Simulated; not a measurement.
## What CsPbF3 (Pm-3m) distorts into

Which phase does CsPbF3 (Pm-3m) fall into along its unstable mode, and how much energy does it gain?

Method: DFT PBEsol, scalar-relativistic, plane waves, PAW; PAW set soft_1.

This is a report of a sequence of runs, with most program output left out.

## 1. Starting point

The structure is cubic, space group Pm-3m (No. 221). Conventional cell: a = 4.814 Å, b = 4.814 Å, c = 4.814 Å, α = 90.00°, β = 90.00°, γ = 90.00°. Cs has 12 F at 3.40 Å nearest. Nearest to Pb lie 6 F at 2.41 Å. F has 2 Pb at 2.41 Å and 4 Cs at 3.40 Å nearest. Farther neighbours and most contacts between anions are not listed.

Structure file:

```cif
data_structure
_symmetry_space_group_name_H-M 'P 1'
_symmetry_Int_Tables_number 1
_cell_length_a 4.8143
_cell_length_b 4.8143
_cell_length_c 4.8143
_cell_angle_alpha 90.000
_cell_angle_beta 90.000
_cell_angle_gamma 90.000
_cell_volume 111.58
loop_
_atom_site_label
_atom_site_type_symbol
_atom_site_fract_x
_atom_site_fract_y
_atom_site_fract_z
_atom_site_occupancy
Cs1 Cs 0.50000 0.50000 0.50000 1
Pb2 Pb 0.00000 0.00000 0.00000 1
F3 F 0.50000 0.00000 0.00000 1
F4 F 0.00000 0.50000 0.00000 1
F5 F 0.00000 0.00000 0.50000 1
```

## 2. Response at finite wavevector

The cell comes from relaxations at this level that are not shown. Stability and thermal properties need the whole zone. Linear response on a 2×2×2 q mesh gives force constants as far as a supercell of that size would, and the tensors from the zone-centre run are typed in so that the long-range dipole term is interpolated apart.

input.yaml reads:

```yaml
crystal:
  lattice:
    - [4.8142946559, 0.0, 0.0]
    - [0.0, 4.8142946559, 0.0]
    - [0.0, 0.0, 4.8142946559]
  atoms:
    - { symbol: Cs, position: [0.5, 0.5, 0.5] }
    - { symbol: Pb, position: [0.0, 0.0, 0.0] }
    - { symbol: F, position: [0.5, 0.0, 0.0] }
    - { symbol: F, position: [0.0, 0.5, 0.0] }
    - { symbol: F, position: [0.0, 0.0, 0.5] }
kpoints:
  mp_grid: { grid: [6, 6, 6] }
hamiltonian:
  xc: pbesol
  pseudopotentials: { kind: paw, paw: { folder: soft_1 }, xc_functional: pbe }
scf:
  occupations: { method: fixed }
output:
  eigenvalues: true
phonons:
  method: dfpt
  qmesh: [2, 2, 2]
  temperatures: { t_max: 1000, t_step: 50 }
  qpath:
    path:
      - [[0.0, 0.0, 0.0], [0.0, 0.5, 0.0], [0.5, 0.5, 0.0], [0.0, 0.0, 0.0], [0.5, 0.5, 0.5], [0.0, 0.5, 0.0]]
      - [[0.5, 0.5, 0.5], [0.5, 0.5, 0.0]]
    npoints: 10
  non_analytic_term:
    high_frequency_dielectric_tensor: [[3.0776, 0.0, 0.0], [0.0, 3.0776, 0.0], [0.0, 0.0, 3.0776]]
    born_effective_charges:
      - { species: Cs, tensor: [[1.3222, 0.0, 0.0], [0.0, 1.3222, 0.0], [0.0, 0.0, 1.3222]] }
      - { species: Pb, tensor: [[3.2897, 0.0, 0.0], [0.0, 3.2897, 0.0], [0.0, 0.0, 3.2897]] }
      - { species: F, tensor: [[-3.1733, 0.0, 0.0], [0.0, -0.7193, 0.0], [0.0, 0.0, -0.7193]] }
      - { species: F, tensor: [[-0.7193, 0.0, 0.0], [0.0, -3.1733, 0.0], [0.0, 0.0, -0.7193]] }
      - { species: F, tensor: [[-0.7193, 0.0, 0.0], [0.0, -0.7193, 0.0], [0.0, 0.0, -3.1733]] }
    source: "zone-centre run at this cell"
```

On the command line:

```bash
$ dft run input.yaml --threads 4 --pin off --max-ram 10240MiB --backend cpu --events-out ev --progress --plain --runs-dir out
```

Run time: 2 min. Hardware: 4 threads of Arm Neoverse V2, shared host; peak memory 0.91 GiB.

Numbers from this step:

```yaml
gap_on_the_k_mesh: 2.626 eV
volume_per_atom: 22.32 Å³
sum_rule_residual_before_enforcement: 2.74e-5 eV/Å²
lowest_frequency_on_the_path: -68.31 cm⁻¹
point_group: m-3m
highest_frequency_on_the_path_or_at_a_solved_wavevector: 422.6 cm⁻¹
highest_optical_mode_at_the_zone_centre_no_lo_to_term: 169.8 cm⁻¹
lowest_optical_zone_centre_mode: -51.62 cm⁻¹
lowest_mode_on_the_q_mesh_acoustic_modes_at_gamma_apart: -68.31 cm⁻¹
```

Frequencies (cm⁻¹) solved at each irreducible wavevector; negative means imaginary. Frequencies by wavevector, by row:

```
q in reciprocal lattice units  star  mode 1  mode 2  mode 3  mode 4  mode 13  mode 14  mode 15
                        0 0 0     1   -51.6   -51.6   -51.6       0    169.8    169.8    169.8
                     0 0 -0.5     3     6.1     6.1    17.1    17.1    167.8    167.8      385
                  0 -0.5 -0.5     3   -65.7     -34     -34      27    165.6    325.4    409.1
               -0.5 -0.5 -0.5     1   -68.3   -68.3   -68.3    20.4    325.3    325.3    422.6
```

Interpolated from a 2×2×2 q mesh, with the LO-TO term (at Γ the limit along the path; where Γ stands inside the path, tables give the limit on arrival). Phonon branches along the path, in cm⁻¹:

```
    point  branch 1  branch 2  branch 3  branch 4  branch 12  branch 13  branch 14  branch 15
        Γ       -52       -52       -49         0         60        170        170        348
  halfway       -37       -37        15        15        118        169        169        365
        X         6         6        17        17        157        168        168        385
  halfway       -54       -20         5        23        154        167        267        390
        M       -66       -34       -34        27        156        166        325        409
  halfway       -50       -16       -16        26        127        168        245        364
        Γ       -52       -52       -49         0         60        170        170        348
  halfway       -48       -48       -46        25        126        250        250        365
        R       -68       -68       -68        20        130        325        325        423
  halfway       -56       -51       -44        23        146        254        278        394
        X         6         6        17        17        157        168        168        385
jump to R       -68       -68       -68        20        130        325        325        423
  halfway       -67       -55       -55        22        143        264        325        411
        M       -66       -34       -34        27        156        166        325        409
```

Symmetry leaves 4 wavevectors to solve. The lowest mode among them, the acoustic zeros apart, lies at q = (-0.5, -0.5, -0.5) and is imaginary, 68.3i cm⁻¹, so the energy falls along it.

## 3. The mode frozen in, largest atomic shift 0 Å

The mode followed lies at q = (-0.5, -0.5, -0.5) with frequency 68.3i cm⁻¹ and is 3-fold degenerate, the softest among the wavevectors solved. At small amplitude the distorted cell has space group no. 167 by a symmetry search on the positions. The undistorted cell that holds it gives the zero of energy on the same k mesh.

System of this step: CsPbF3. Symmetry: Pm-3m, No. 221, cubic system. Conventional cell: a = 4.814 Å, b = 4.814 Å, c = 4.814 Å, α = 90.00°, β = 90.00°, γ = 90.00°. Nearest to Cs lie 12 F at 3.40 Å. Nearest to Pb lie 6 F at 2.41 Å. Nearest to F lie 2 Pb at 2.41 Å and 4 Cs at 3.40 Å. Farther neighbours and most contacts between anions are not listed.

input.yaml reads:

```yaml
crystal:
  lattice:
    - [4.8142946559, 4.8142946559, 0.0]
    - [4.8142946559, 0.0, 4.8142946559]
    - [4.8142946559, 0.0, -4.8142946559]
  atoms:
    - { symbol: Cs, position: [0.5, 0.25, 0.75] }
    - { symbol: Cs, position: [0.5, 0.75, 0.25] }
    - { symbol: Pb, position: [0.0, 0.0, 0.0] }
    - { symbol: Pb, position: [0.0, 0.5, 0.5] }
    - { symbol: F, position: [0.0, 0.25, 0.25] }
    - { symbol: F, position: [0.0, 0.75, 0.75] }
    - { symbol: F, position: [0.5, 0.75, 0.75] }
    - { symbol: F, position: [0.5, 0.25, 0.25] }
    - { symbol: F, position: [0.0, 0.25, 0.75] }
    - { symbol: F, position: [0.0, 0.75, 0.25] }
kpoints:
  mp_grid: { grid: [6, 6, 6] }
hamiltonian:
  xc: pbesol
  pseudopotentials: { kind: paw, paw: { folder: soft_1 }, xc_functional: pbe }
scf:
  occupations: { method: gaussian, width: 0.02 }
output:
  forces: true
  stress: true
  eigenvalues: true
```

Run time: 3.6 s. Hardware: 4 threads; peak memory 0.69 GiB.

Numbers from this step:

```
pressure                         : 0.001432 GPa
gap on the k-mesh                : 2.627 eV
energy from the undistorted cell : 0 meV/atom
```

At this level the gap is 2.63 eV on the k-mesh of the self-consistent run, which can miss the band edges.

## 4. The mode frozen in, largest atomic shift 0.32 Å

The atoms are moved along the unstable eigenvector, the largest shift by 0.32 Å, with the cell fixed.

input.yaml, the sections that differ from step 3:

```yaml
crystal:
  lattice:
    - [4.8142946559, 4.8142946559, 0.0]
    - [4.8142946559, 0.0, 4.8142946559]
    - [4.8142946559, 0.0, -4.8142946559]
  atoms:
    - { symbol: Cs, position: [0.5, 0.25, 0.75] }
    - { symbol: Cs, position: [0.5, 0.75, 0.25] }
    - { symbol: Pb, position: [0.0, 0.0, 0.0] }
    - { symbol: Pb, position: [0.0, 0.5, 0.5] }
    - { symbol: F, position: [0.0470004821, 0.25, 0.2029995179] }
    - { symbol: F, position: [-0.0470004821, 0.75, 0.7970004821] }
    - { symbol: F, position: [0.5, 0.7029995179, 0.75] }
    - { symbol: F, position: [0.5, 0.2970004821, 0.25] }
    - { symbol: F, position: [0.0470004821, 0.2029995179, 0.7029995179] }
    - { symbol: F, position: [-0.0470004821, 0.7970004821, 0.2970004821] }
# kpoints, hamiltonian, scf, output: as in step 3
```

The job ended after 6.7 s (4 threads; peak memory 0.79 GiB; 26 s of CPU time).

Numbers from this step:

```
pressure                         : -0.4866 GPa
gap on the k-mesh                : 2.803 eV
energy from the undistorted cell : -6.33 meV/atom
```

The energy, extrapolated to zero smearing, is -6.33 meV/atom against the undistorted cell.

The run ends at a pressure of -0.49 GPa, with forces up to 0.028 eV/Å.

## 5. Energy along the mode, all amplitudes (two of the runs are shown above)

An imaginary frequency means negative curvature, so the energy should fall and then rise again as anharmonic terms take over.

This step gave:

```yaml
depth_at_the_lowest_point_sampled: 6.33 meV/atom
largest_atomic_shift_at_that_point: 0.32 Å
```

The energy from the parent by largest atomic shift:

```
largest atomic shift (Å)  energy from the parent (meV/atom)
                   0.000                                  0
                   0.040                             -0.155
                   0.080                              -0.61
                   0.140                              -1.78
                   0.220                              -3.90
                   0.320                              -6.33
                   0.450                              -5.42
                   0.600                               10.6
```

Displacement at unit largest shift by atom:

```
atom   x (Å)   y (Å)   z (Å)   size
 Cs1   0.000   0.000   0.000  0.000
 Cs2   0.000   0.000   0.000  0.000
 Pb3   0.000   0.000   0.000  0.000
 Pb4   0.000   0.000   0.000  0.000
  F5   0.000   0.707   0.707  1.000
  F6   0.000  -0.707  -0.707  1.000
  F7  -0.707   0.000  -0.707  1.000
  F8   0.707   0.000   0.707  1.000
  F9  -0.707   0.707   0.000  1.000
 F10   0.707  -0.707   0.000  1.000
```

The lowest of the steps tried is at 0.32 Å, 6.33 meV/atom below the parent; the bottom of the well need not coincide with a step.

## 6. Relaxation from the frozen mode

Starting from the lowest point found, all atoms and the cell are let go, so that strain and other modes of the same symmetry can join in.

Changes to input.yaml since step 4:

```diff
@@ -22,3 +22,3 @@
 scf:
-  occupations: { method: gaussian, width: 0.02 }
+  occupations: { method: fixed }
 output:
@@ -27 +27,6 @@
   eigenvalues: true
+relax:
+  adjacent_minimum: "off"
+  f_tol: 0.002
+  max_steps: 120
+  cell: { stress_tol: 0.03 }
```

The job ended after 49 s (4 threads; peak memory 0.81 GiB).

Relaxation path:

```
step  energy less that of the first step (eV)  largest force component (eV/Å)  pressure (GPa)  volume (Å³)
   1                                   0.0000                          0.0197           -0.49       223.17
   2                                  -0.0142                          0.0200            0.26       219.20
   3                                  -0.0184                          0.0092            0.12       219.36
   4                                  -0.0191                          0.0008            0.00       219.62
   5                                  -0.0191                          0.0001            0.00       219.58
  6*                                  -0.0155                          0.0001           -0.04       219.58
   7                                  -0.0158                          0.0000            0.00       219.34
  8*                                  -0.0156                          0.0000            0.00       219.34
```

Relaxation steps marked * repeat the geometry before them on a plane-wave basis chosen anew for their cell, so energy and pressure can jump there.

The run keeps the 12 symmetry operations that it works with, so distortions that break them were not tested.

```
conventional cell, symmetrised  before   after  change
                         a (Å)   6.808   6.814  +0.1 %
                         b (Å)   6.808   6.814  +0.1 %
                         c (Å)  16.677  16.366  -1.9 %
              volume (Å³/atom)   22.32   21.93  -1.7 %
```

The atoms that moved most (Å, as changes of fractional coordinates times the final cell):

```
atom      dx      dy      dz  length
  F9  -0.056   0.056   0.000   0.080
  F5   0.000   0.056   0.056   0.080
 F10   0.056  -0.056   0.000   0.080
  F7  -0.056   0.000  -0.056   0.080
  F6   0.000  -0.056  -0.056   0.080
  F8   0.056   0.000   0.056   0.080
```

Numbers from this step:

* pressure: -0.001793 GPa
* gap on the k-mesh: 2.750 eV
* volume per atom: 21.93 Å³

The distorted start has space group R-3c; the relaxation ends in R-3c.

## 7. The new phase in its own primitive cell

The relaxed structure is symmetrised, reduced to its primitive cell and relaxed tightly, as its phonons need.

input.yaml, the sections that differ from step 6:

```yaml
crystal:
  lattice:
    - [3.4068035059, 1.9669189212, 5.4553640995]
    - [-3.4068035059, 1.9669189212, 5.4553640995]
    - [0.0, -3.9338378424, 5.4553640995]
  atoms:
    - { symbol: Cs, position: [0.75, 0.75, 0.75] }
    - { symbol: Cs, position: [0.25, 0.25, 0.25] }
    - { symbol: Pb, position: [0.5, 0.5, 0.5] }
    - { symbol: Pb, position: [0.0, 0.0, 0.0] }
    - { symbol: F, position: [0.75, 0.3087171409, 0.1912828591] }
    - { symbol: F, position: [0.25, 0.6912828591, 0.8087171409] }
    - { symbol: F, position: [0.1912828591, 0.75, 0.3087171409] }
    - { symbol: F, position: [0.8087171409, 0.25, 0.6912828591] }
    - { symbol: F, position: [0.6912828591, 0.8087171409, 0.25] }
    - { symbol: F, position: [0.3087171409, 0.1912828591, 0.75] }
relax:
  adjacent_minimum: "off"
  f_tol: 0.001
  max_steps: 60
  cell: { stress_tol: 0.01 }
# kpoints, hamiltonian, scf, output: as in step 6
```

It took 14 s on 4 threads; peak memory 0.79 GiB; 53 s of CPU time.

Little changed from the start: no atom moved by 0.005 Å and no cell edge by 0.1 %.

This step gave:

```yaml
pressure: -0.001794 GPa
direct_gap_on_mesh: 2.750 eV
```

The largest force component left is 0.015 meV/Å and the pressure is -0.002 GPa, within the tolerances set. The cell now holds 21.93 Å³/atom.

[end of part 1 of 2]

[Logs are printed without paths, hosts, clocks, repeated set-up lines and the standing remarks that a program may print on its own settings, such as how far it seeks lower states.]

[Hosts, paths, dates, database ids (printed as entryN), source tags and the programs' standing remarks are cut or masked in the printed files.]
